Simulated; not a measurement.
## Charge state 0 of C_N in GaN (P6_3mc)

How does the lattice of GaN (P6_3mc) respond to C_N at charge 0, and which states lie at the filling edge? The model is a cell of 72 host atoms with 1 N taken out and 1 C put in.

Main program and level: unnamed code; plane-wave PAW DFT, PBEsol; relaxation of all atoms of a supercell; PAW set soft_1.

## Step 1: The structure

The cell holds 72 atoms: 36 Ga, 35 N and 1 C. Its edges and angles: a = 9.549 Å, b = 9.549 Å, c = 10.371 Å, α = 90.0°, β = 90.0°, γ = 120.0°. It derives from GaN (space group P6_3mc). Nearest the centre at fractional (0.556, 0.444, 0.438): C35 at 0.00 Å, Ga58 at 1.95 Å, Ga26 at 1.95 Å, Ga34 at 1.95 Å, Ga33 at 1.95 Å, N28 at 3.18 Å, N64 at 3.18 Å, N60 at 3.18 Å.

Structure file:

```xyz
72
Lattice="9.5486 0.0000 0.0000 -4.7743 8.2693 0.0000 0.0000 0.0000 10.3709" Properties=species:S:1:pos:R:3 pbc="T T T"
Ga    1.5914    0.9188    2.5885
Ga    0.0000    1.8376    5.1812
N     1.5914    0.9188    4.5415
N     0.0000    1.8376    1.9488
Ga    1.5914    0.9188    7.7739
Ga    0.0000    1.8376   10.3667
N     1.5914    0.9188    9.7270
N     0.0000    1.8376    7.1343
Ga    0.0000    3.6752    2.5885
Ga   -1.5915    4.5941    5.1812
N     0.0000    3.6752    4.5415
N    -1.5915    4.5941    1.9488
Ga    0.0000    3.6752    7.7739
Ga   -1.5915    4.5941   10.3667
N     0.0000    3.6752    9.7270
N    -1.5915    4.5941    7.1343
Ga   -1.5915    6.4317    2.5885
Ga   -3.1829    7.3505    5.1812
N    -1.5915    6.4317    4.5415
N    -3.1829    7.3505    1.9488
Ga   -1.5915    6.4317    7.7739
Ga   -3.1829    7.3505   10.3667
N    -1.5915    6.4317    9.7270
N    -3.1829    7.3505    7.1343
Ga    4.7743    0.9188    2.5885
Ga    3.1828    1.8376    5.1812
N     4.7743    0.9188    4.5415
N     3.1828    1.8376    1.9488
Ga    4.7743    0.9188    7.7739
Ga    3.1828    1.8376   10.3667
N     4.7743    0.9188    9.7270
N     3.1828    1.8376    7.1343
Ga    3.1829    3.6752    2.5885
Ga    1.5914    4.5941    5.1812
C     3.1829    3.6752    4.5415
N     1.5914    4.5941    1.9488
Ga    3.1829    3.6752    7.7739
Ga    1.5914    4.5941   10.3667
N     3.1829    3.6752    9.7270
N     1.5914    4.5941    7.1343
Ga    1.5915    6.4317    2.5885
Ga    0.0000    7.3505    5.1812
N     1.5915    6.4317    4.5415
N     0.0000    7.3505    1.9488
Ga    1.5915    6.4317    7.7739
Ga    0.0000    7.3505   10.3667
N     1.5915    6.4317    9.7270
N     0.0000    7.3505    7.1343
Ga    7.9572    0.9188    2.5885
Ga    6.3658    1.8376    5.1812
N     7.9572    0.9188    4.5415
N     6.3658    1.8376    1.9488
Ga    7.9572    0.9188    7.7739
Ga    6.3658    1.8376   10.3667
N     7.9572    0.9188    9.7270
N     6.3658    1.8376    7.1343
Ga    6.3658    3.6752    2.5885
Ga    4.7743    4.5941    5.1812
N     6.3658    3.6752    4.5415
N     4.7743    4.5941    1.9488
Ga    6.3658    3.6752    7.7739
Ga    4.7743    4.5941   10.3667
N     6.3658    3.6752    9.7270
N     4.7743    4.5941    7.1343
Ga    4.7743    6.4317    2.5885
Ga    3.1829    7.3505    5.1812
N     4.7743    6.4317    4.5415
N     3.1829    7.3505    1.9488
Ga    4.7743    6.4317    7.7739
Ga    3.1829    7.3505   10.3667
N     4.7743    6.4317    9.7270
N     3.1829    7.3505    7.1343
```

Known beforehand: the electronic dielectric constant, (5.83, 5.83, 6.02), and the static one, (10.10, 10.10, 11.18), computed on the host (DFPT, PBEsol).

The cell's shortest repeat is 9.5 Å.

Spin is on, and the cell's moment is fixed at 1 μB.

## Step 2: Geometry, PBEsol

Each atom starts 0.04 Å or so off its site in a random direction: a symmetric start keeps its symmetry, and would miss off-centre moves and Jahn–Teller distortions. Forces are taken at one point at (¼, ¼, ¼). The electron count is odd, so at least one spin is unpaired; this run locks the moment at 1 μB.

Input file q0_M1.relax/input.yaml:

```yaml
crystal:
  lattice:
    - [3.18286191, 0.0, 0.0]
    - [-1.59143095, 2.75643927, 0.0]
    - [0.0, 0.0, 5.18546213]
  atoms:
    - { symbol: Ga, position: [0.666667, 0.333333, 0.499179] }
    - { symbol: Ga, position: [0.333333, 0.666667, 0.999179] }
    - { symbol: "N", position: [0.666667, 0.333333, 0.875821] }
    - { symbol: "N", position: [0.333333, 0.666667, 0.375821] }
  supercell: [3, 3, 2]
  defects: [{ substitution: { at: 34, symbol: C } }]
basis:
  ecutwfc: 420
  xc_grid: 2
hamiltonian:
  xc: pbesol
  pseudopotentials: { kind: paw, paw: { folder: soft_1 }, xc_functional: pbe }
kpoints:
  mp_grid: { grid: [1, 1, 1], shift: [0.25, 0.25, 0.25] }
magnetization:
  spin_polarized: true
  initial_magnetization: 1
  spin_locking: { lock_magnetization: hard }
scf:
  occupations: { method: fixed }
  max_iter: 60
output:
  forces: true
  charged_corrections:
    epsilon: [5.83, 5.83, 6.02]
    static_epsilon: [10.1, 10.1, 11.18]
    defect_position: [0.555556, 0.444444, 0.43791]
relax:
  f_tol: 0.015
  max_steps: 60
  random_displacement: { amplitude: 0.04, seed: 5341 }
checkpoint:
  write: "../q0_M1.relax.run"
  compress: false
  write_wavefunctions: true
  write_every: 100000
```

Command:

```sh
$ dft run input.yaml --threads 32 --pin off --max-ram 84787MiB --backend cuda --events-out ev --progress --plain --runs-dir out --max-vram 78GiB
```

Numbers of over 12 decimals in the logs are rounded to 6 here.

Log:

```text
[... repeated set-up lines and file paths are left out, and long positions are rounded to six places ...]
Engine: dft, aarch64-unknown-linux-gnu
Pseudopotentials: kind: paw
Pseudopotential: Ga, paw, valence charge 13, recommended cutoff 420 eV (normal), soft_1/Ga.paw
Pseudopotential: N, paw, valence charge 5, recommended cutoff 420 eV (normal), soft_1/N.paw
Pseudopotential: C, paw, valence charge 4, recommended cutoff 420 eV (normal), soft_1/C.paw
Functional definition: PBEsol
  exchange = pbesol_x
  correlation = pbesol_c
[...]
Crystal: 72 atoms, lattice volume = 818.891 Å³
Basis set: ecut = 420 eV, 15995 PW (Γ), exchange–correlation on 128×128×144 points (8 copies of the dense FFT grid, shifted against one another)
Bands: 396, of which v1, the nominal top of the filled ones, is band 324 counted from 1 (323 counted from 0)
Symmetry: 1 space group operations
k-points: 1
Non-local potential: Ga, projectors of the file, l = 0: 2, l = 1: 2, l = 2: 3, l = 3: 1
Non-local potential: N, projectors of the file, l = 0: 2, l = 1: 2, l = 2: 1
Non-local potential: C, projectors of the file, l = 0: 2, l = 1: 2, l = 2: 1
PAW form: soft (Blöchl's): semilocal exchange-correlation on the pseudo side does not see the compensation charge
PAW frozen core: Ga, regenerated for the run's functional, and the local potential with it (the file was generated under x = pbe(κ = 0.804, μ = 0.219515), c = pbe(β = 0.066725))
PAW frozen core: N, regenerated for the run's functional, and the local potential with it (the file was generated under x = pbe(κ = 0.804, μ = 0.219515), c = pbe(β = 0.066725))
PAW frozen core: C, regenerated for the run's functional, and the local potential with it (the file was generated under x = pbe(κ = 0.804, μ = 0.219515), c = pbe(β = 0.066725))
PAW one-centre angular grid: Ga, 590 points (default); XC on 64 Gauss nodes
PAW one-centre angular grid: N, 110 points (default); XC on 64 Gauss nodes
PAW one-centre angular grid: C, 110 points (default); XC on 64 Gauss nodes
Initial density: superposition of atomic densities (chi_scale 0.1, normalization cell, long waves kept (reshape's long-wave potential 0.24 eV rms))
Starting moments: Σ|m| = 1 μB on 72 of 72 sites
Initial wavefunctions: pseudopotential atomic-orbital guess
[...]
Functional: x = pbesol(κ = 0.804, μ = 0.123457), c = pbesol(β = 0.046)
SCF iter   1: F=—  HF=-148310.319926 eV  |Δ(HF+E_count)|=         —  Δρ=5.20e-2 (↑5.17e-2 ↓5.20e-2)  dr2=8.47e1  dr2_m=3.72e-2  M=1.000 μB ∫|m|=1.028 μB  Hψ=2044
preconditioner: auto → Resta (q_TF=auto, 2.623 Å⁻¹)  ε∞=4.9  [insulator: Δε(μ)=0.085 eV  Ē_g=16.755 eV  n_scr=236 (ndim 8)  ℏωp=33.0 eV  f_vac=0.000  ε∞_Penn≈4.9]
spin=Collinear: Resta preconditioning applied to the charge; magnetization (m = ρ↑ − ρ↓) channel mixes plain (no charge-response kernel on spin).
SCF iter   2: F=—  HF=-148294.731402 eV  |Δ(HF+E_count)|=    1.56e1  Δρ=3.20e-2 (↑3.16e-2 ↓3.20e-2)  dr2=2.79e1  dr2_m=1.55e-2  M=1.000 μB ∫|m|=1.043 μB  Hψ=1098
[...]
SCF iter  11: F=-148287.818043 eV  HF=-148287.818045 eV  |Δ(HF+E_count)|=   1.43e-6  Δρ=8.31e-6 (↑7.37e-6 ↓8.31e-6)  dr2=2.07e-6  dr2_m=1.64e-8  M=1.000 μB ∫|m|=1.112 μB  Hψ=2090
SCF 1 converged in 11 iterations: F = -148287.818043 eV  dr2 = 2.07e-6
  greatest PAW one-centre occupation: 0.996 electrons in one spin orbital (limit 2), on the Ga atom at site 24 (counted from 0), in its partial waves of l = 2
relax step   1: F+E_penalty+E_count = -148287.81804347 eV  Δ(F+E_penalty+E_count) = +0.000e0 eV  max|allowed force component| = 1.285e0 eV/Å  Δτ_max = 0.0000 Å  (11 SCF iters, dr2 threshold 5.63e-6 eV, accepted)
[... the SCF cycles and remarks between the steps are left out from here to the last step ...]
relax step   2: F+E_penalty+E_count = -148288.53198404 eV  Δ(F+E_penalty+E_count) = -7.139e-1 eV  max|allowed force component| = 6.674e-1 eV/Å  Δτ_max = 0.0521 Å  (6 SCF iters, dr2 threshold 1.00e-4 eV, accepted)
relax step   3: F+E_penalty+E_count = -148288.73825633 eV  Δ(F+E_penalty+E_count) = -2.063e-1 eV  max|allowed force component| = 1.485e-1 eV/Å  Δτ_max = 0.0386 Å  (7 SCF iters, dr2 threshold 2.78e-5 eV, accepted)
relax step   4: F+E_penalty+E_count = -148288.74272475 eV  Δ(F+E_penalty+E_count) = -4.468e-3 eV  max|allowed force component| = 1.994e-2 eV/Å  Δτ_max = 0.0122 Å  (6 SCF iters, dr2 threshold 1.38e-6 eV, accepted)
[...]
SCF iter   1: F=—  HF=-148288.740221 eV  |Δ(HF+E_count)|=         —  Δρ=1.18e-4 (↑1.03e-4 ↓1.18e-4)  dr2=1.46e-4  dr2_m=4.29e-6  M=1.000 μB ∫|m|=1.110 μB  Hψ=1789
[...]
SCF iter   2: F=—  HF=-148288.740205 eV  |Δ(HF+E_count)|=   1.60e-5  Δρ=8.06e-5 (↑7.14e-5 ↓8.06e-5)  dr2=6.46e-5  dr2_m=2.08e-6  M=1.000 μB ∫|m|=1.110 μB  Hψ=864
SCF iter   3: F=—  HF=-148288.742904 eV  |Δ(HF+E_count)|=   2.70e-3  Δρ=1.72e-5 (↑1.15e-5 ↓1.72e-5)  dr2=4.65e-6  dr2_m=2.91e-7  M=1.000 μB ∫|m|=1.110 μB  Hψ=1239
SCF iter   4: F=—  HF=-148288.742904 eV  |Δ(HF+E_count)|=   1.89e-7  Δρ=4.98e-6 (↑4.41e-6 ↓4.98e-6)  dr2=6.81e-7  dr2_m=2.81e-8  M=1.000 μB ∫|m|=1.110 μB  Hψ=1240
SCF iter   5: F=—  HF=-148288.742904 eV  |Δ(HF+E_count)|=   5.05e-8  Δρ=3.59e-6 (↑2.45e-6 ↓3.59e-6)  dr2=3.59e-7  dr2_m=8.58e-9  M=1.000 μB ∫|m|=1.110 μB  Hψ=1307
SCF iter   6: F=-148288.742904 eV  HF=-148288.742904 eV  |Δ(HF+E_count)|=   7.22e-8  Δρ=4.84e-7 (↑4.56e-7 ↓4.84e-7)  dr2=6.77e-9  dr2_m=2.07e-10  M=1.000 μB ∫|m|=1.110 μB  Hψ=2107
SCF 5 converged in 6 iterations: F = -148288.742904 eV  dr2 = 6.77e-9
relax step   5: F+E_penalty+E_count = -148288.74290433 eV  Δ(F+E_penalty+E_count) = -1.796e-4 eV  max|allowed force component| = 1.058e-2 eV/Å  Δτ_max = 0.0017 Å  (6 SCF iters, accepted)
[...]
NSCF: frozen V_eff on 1 k-points
the band table was solved once a step of the walk had ended and its energy, with any forces and stress, was formed, with the checks that follow a solve (3757 applications of the Hamiltonian). They found nothing against the state; [...]
SCF converged after 6 iterations
Stability checked in part: among states of this total moment the steps that led to this state did not find it unstable. No probe was made; neither looks for a lower state of another moment (fixed_total_moment; see scf.lower_state_search)
Magnetization: 1.0000 μB (324.0000 up, 323.0000 down)
Absolute magnetization: 1.1119 μB (∫|ρ↑−ρ↓|, with the PAW one-centre terms)
Spin contamination: 0.0018 ħ² per cell (⟨S²⟩ above its minimum at these occupations)
Per-site moments (μB) at R_I (Å): [(0.000170772, 0.801774), (0.000338087, 0.801647), (0.010177, 0.794749), [... 6 left out ...]
Free energy (F): -148288.742904 eV
Harris-Foulkes:  -148288.742904 eV  (|F-HF|=4.13e-9)
Internal energy: -148288.742904 eV  (E = F + TS)
E sigma→0 (E₀):  -148288.742904 eV
Fermi energy:    9.479181 (↑ 9.411515, ↓ 9.479181) eV
--- Per-component energies (eV) ---
  E_band       = -249.361401
  E_kinetic    = 8613.130762
  E_local      = -50806.527928  (includes V_loc(G=0)·N_el)
  E_nonlocal   = -1950.461430
  E_hartree    = 32124.526740
  E_xc         = -4358.111516
  E_vxc        = -4690.200432  (∫ρ·V_xc dr)
  E_paw        = -74849.060803  (= ΣΔE_a)
  E_vpaw       = -15664.381020  (= ΣTr[D̂ρ^β])
  E_aug_tail   = 0.024519  (compensation charges beyond the density's cutoff)
  E_ewald      = -57094.335056
  E_core_change = 32.071807  (= ΣΔE_core)
  E_smearing   = -0.000000  (= −TS)
  E_closure    = 0.000000  (closes the sum)
  Σ components = -148288.742904   (vs F -148288.742904, Δ=0.00e0)
--- Forces (eV/Å), atoms counted from 1 ---
  atom   1  Ga    -0.00101569    -0.00056121    -0.00279309
  atom   2  Ga    -0.00050647     0.00043973     0.00049141
  [... 4 atoms left out ...]
  [... 66 more lines of this table ...]
  max |Σ_I F_I| component: 2.95e-5 eV/Å
--- Band table (eV) ---
  k-point 0 ↑: bands = ["-6.1934", "-6.0029", "-5.9566", "-5.9023", "-5.7654", "-5.7197", "-5.6182", "-5.6057", "-5.5796", "-5.5272", [... rest cut ...]
  k-point 0 ↓: bands = ["-6.1786", "-5.9841", "-5.9448", "-5.8850", "-5.7473", "-5.7032", "-5.6007", "-5.5889", "-5.5713", "-5.5113", [... rest cut ...]
--- Relaxed structure (5 steps of the walk, 5 accepted, 0 SCFs on fresh bases) ---
  F+E_penalty+E_count = -148288.74290433 eV   max|allowed force component| = 1.058e-2 eV/Å
  atoms:
    - { symbol: Ga, position: [0.222711, 0.110755, 0.250106] }
    - { symbol: Ga, position: [0.109673, 0.221660, 0.500091] }
    [... 4 atoms left out ...]
  [... 66 more lines of this table ...]
```

Run time: 5.1 s. Hardware: 1 × NVIDIA GB200 with 32 threads of Arm Neoverse V2, shared host; peak memory 1.7 GiB; 19 s of CPU time.

Relaxation path:

| step | energy less that of the first step (eV) | largest force component (eV/Å) |
| --- | --- | --- |
| 1 | 0.0000 | 1.2854 |
| 2 | -0.7139 | 0.6674 |
| 3 | -0.9202 | 0.1485 |
| 4 | -0.9247 | 0.0199 |
| 5 | -0.9249 | 0.0106 |

The atoms that moved most (Å, from the sites as typed, ahead of the random displacement, the mean shift of all atoms taken out):

| atom | dx | dy | dz | length |
| --- | --- | --- | --- | --- |
| Ga58 | -0.021 | 0.038 | 0.008 | 0.044 |
| Ga26 | -0.043 | -0.001 | 0.009 | 0.043 |
| Ga34 | -0.014 | 0.007 | 0.040 | 0.043 |
| N60 | 0.018 | 0.006 | -0.036 | 0.040 |
| N28 | 0.005 | -0.019 | -0.034 | 0.040 |
| N3 | -0.020 | -0.021 | -0.002 | 0.029 |
| N67 | 0.008 | 0.027 | -0.003 | 0.029 |
| N40 | -0.009 | 0.006 | 0.026 | 0.028 |

The largest force component ends at 0.0106 eV/Å, within the tolerance of 0.015 eV/Å. The energy fell by 0.92 eV, counted from the randomly displaced start.

Neighbours of C35 at the end:

| atom | distance (Å) |
| --- | --- |
| Ga33 | 1.943 |
| Ga26 | 1.951 |
| Ga58 | 1.952 |
| Ga34 | 1.990 |
| N27 | 3.169 |
| N59 | 3.170 |
| N36 | 3.183 |
| N11 | 3.197 |
| N43 | 3.197 |
| N28 | 3.198 |
| N60 | 3.199 |
| N3 | 3.210 |
| N67 | 3.212 |
| N32 | 3.214 |
| N64 | 3.215 |
| N40 | 3.227 |

## Step 3: A series in k-points

Input file q0_M1.kg/input.yaml:

```yaml
crystal:
  checkpoint: "../q0_M1.relax.run"
  host: checkpoint
basis:
  ecutwfc: 420
  xc_grid: 2
hamiltonian:
  xc: pbesol
  pseudopotentials: { kind: paw, paw: { folder: soft_1 }, xc_functional: pbe }
kpoints:
  mp_grid: { grid: [1, 1, 1] }
magnetization:
  spin_polarized: true
  initial_magnetization: 1
  spin_locking: { lock_magnetization: hard }
scf:
  occupations: { method: fixed }
  max_iter: 60
output:
  forces: true
  charged_corrections:
    epsilon: [5.83, 5.83, 6.02]
    static_epsilon: [10.1, 10.1, 11.18]
    defect_position: [0.555556, 0.444444, 0.43791]
  eigenvalues: true
checkpoint:
  read: "../q0_M1.relax.run"
  write: "../q0_M1.kg.run"
  compress: false
  write_wavefunctions: false
  write_every: 100000
```

Single points on the same structure, on 1 × NVIDIA GB200 with 32 threads of Arm Neoverse V2, shared host:

| setting | threads | energy less the last (eV) | largest force (eV/Å) | SCF cycles | time | peak memory (GiB) |
| --- | --- | --- | --- | --- | --- | --- |
| 1x1x1 Gamma-centred | 32 | 5.4120 | 0.153 | 10 | 1.6 s | 1.2 |
| 1x1x1 shifted 0.25 0.25 0.25 | 32 | -1.7173 | 0.011 | 2 | 1.5 s | 1.4 |
| 2x2x2 Gamma-centred | 32 | 0.0416 | 0.312 | 9 | 2.9 s | 1.5 |
| 2x2x2 shifted 0.5 0.5 0.5 | 32 | -0.0058 | 0.474 | 10 | 2.8 s | 1.5 |
| 3x3x3 Gamma-centred | 32 | -0.0009 | 0.284 | 9 | 5.7 s | 1.9 |
| 4x4x4 shifted 0.5 0.5 0.5 | 32 | 0.0000 | 0.267 | 10 | 13 s | 2.5 |

## Step 4: Summary of results

| Item | Value |
| --- | --- |
| charge | 0 |
| total moment | 1.00 μB, locked in the input |
| energy gained in the first finished relaxation of this state as set up | 0.92 eV, from the randomly displaced start |
| largest displacement from the ideal sites | 0.04 Å |
| neighbours of C35 | Ga 1.94, Ga 1.95, Ga 1.95, Ga 1.99, N 3.17, N 3.17, N 3.18, N 3.20, N 3.20, N 3.20, N 3.20, N 3.21, N 3.21, N 3.21 Å |
| move of C35 off its site | 0.02 Å |

**Reading.** At charge 0 the cell relaxes by 0.92 eV from its start (a figure that depends in part on that start) in its first finished relaxation; after the last one (PBEsol) atoms stand up to 0.04 Å from the ideal sites. The energy fell by 0.925 eV from the randomly displaced start; against the sites as typed, Ga58 ends farthest off, by 0.04 Å, once the mean shift is taken out. The character of the states at the filling edge was not obtained, because no run with that analysis finished for this charge. What this leaves open: one k-point off the zone centre stands for the whole zone; PBEsol makes the gap too small and tends to spread out bound carriers.

[Logs are printed without paths, hosts, clocks, repeated set-up lines and the standing remarks that a program may print on its own settings, such as how far it seeks lower states.]

[Hosts, paths, dates, database ids (printed as entryN), source tags and the programs' standing remarks are cut or masked in the printed files.]

[A defect's name tells the site on which it was built; relaxed atoms can leave that site.]

[For some hosts the program warned that the k-mesh of the response run may be too coarse for force constants and the static dielectric constant; such warnings are not shown here.]
